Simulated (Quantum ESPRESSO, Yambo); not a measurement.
WS2 (Tungstenite), treated twice.

The database entry behind the starting cell differs from later determinations by our own check (an axis about 1.4 % long against later determinations), so it need not match the best structure at ambient conditions.

The structure is hexagonal, space group P6_3/mmc (No. 194). The conventional cell has a = 3.180 Å, b = 3.180 Å, c = 12.500 Å, α = 90.00°, β = 90.00°, γ = 120.00°. Nearest to W lie 6 S at 2.41 Å. Nearest to S lie 3 W at 2.41 Å. Farther neighbours and most contacts between anions are not listed.

```xyz
6
Lattice="3.1800 0.0000 0.0000 -1.5900 2.7540 0.0000 0.0000 0.0000 12.5000" Properties=species:S:1:pos:R:3 pbc="T T T"
W     0.0000    1.8360    3.1250
W     1.5900    0.9180    9.3750
S     0.0000    1.8360    7.8125
S     1.5900    0.9180    1.5625
S     0.0000    1.8360   10.9375
S     1.5900    0.9180    4.6875
```

The cell and positions come from the Crystallography Open Database and are kept as given unless a step says otherwise. Spin-orbit coupling is left out unless a run names it.

The first (Yambo, G0W0 on PBE, norm-conserving files, 6×6×2 mesh, 101 bands, screening to 74.8 eV, Godby-Needs plasmon pole) moved the gap on the mesh from 1.05 eV to 1.40 eV.

Question: What gap does the second give (Yambo, evGW0 on PBE, norm-conserving files, 6×6×2 mesh, 101 bands, screening to 74.8 eV, Godby-Needs plasmon pole, carried to self-consistency)?

1.46 eV, that is +0.06 eV from the first. Updating the levels in G widens the gap a little.

The many-body steps are scalar-relativistic: spin-orbit coupling is not in them.

Measured cost of this study's runs, whether or not they are used above (PBE, WS2, 6 atoms, k-mesh 6×6×2, cutoff 62 Ry), on shared hosts:

| program | run | bands | hardware | wall time |
| --- | --- | --- | --- | --- |
| Quantum ESPRESSO's pw.x | SCF | – | 8 MPI ranks of AMD EPYC 7R43 (Zen 3) | 20 s |
| Quantum ESPRESSO's pw.x | states at fixed density | 101 | 8 MPI ranks of AMD EPYC 7R43 (Zen 3) | 16 s |

Each time is that of one step. Some steps read the files of earlier runs, which need not all be listed here.

[Paths, hosts, dates, memory and timing lines, banners, echoed tables and standing remarks are left out of the program output.]

[Logs are printed without paths, hosts, clocks, repeated set-up lines and the standing remarks that a program may print on its own settings, such as how far it seeks lower states.]

[Runs of the session that timed out or met a known fault of the program may be left out.]

[Hosts, paths, dates, database ids (printed as entryN), source tags and the programs' standing remarks are cut or masked in the printed files.]

[This study's Quantum ESPRESSO runs used version 7.5.]
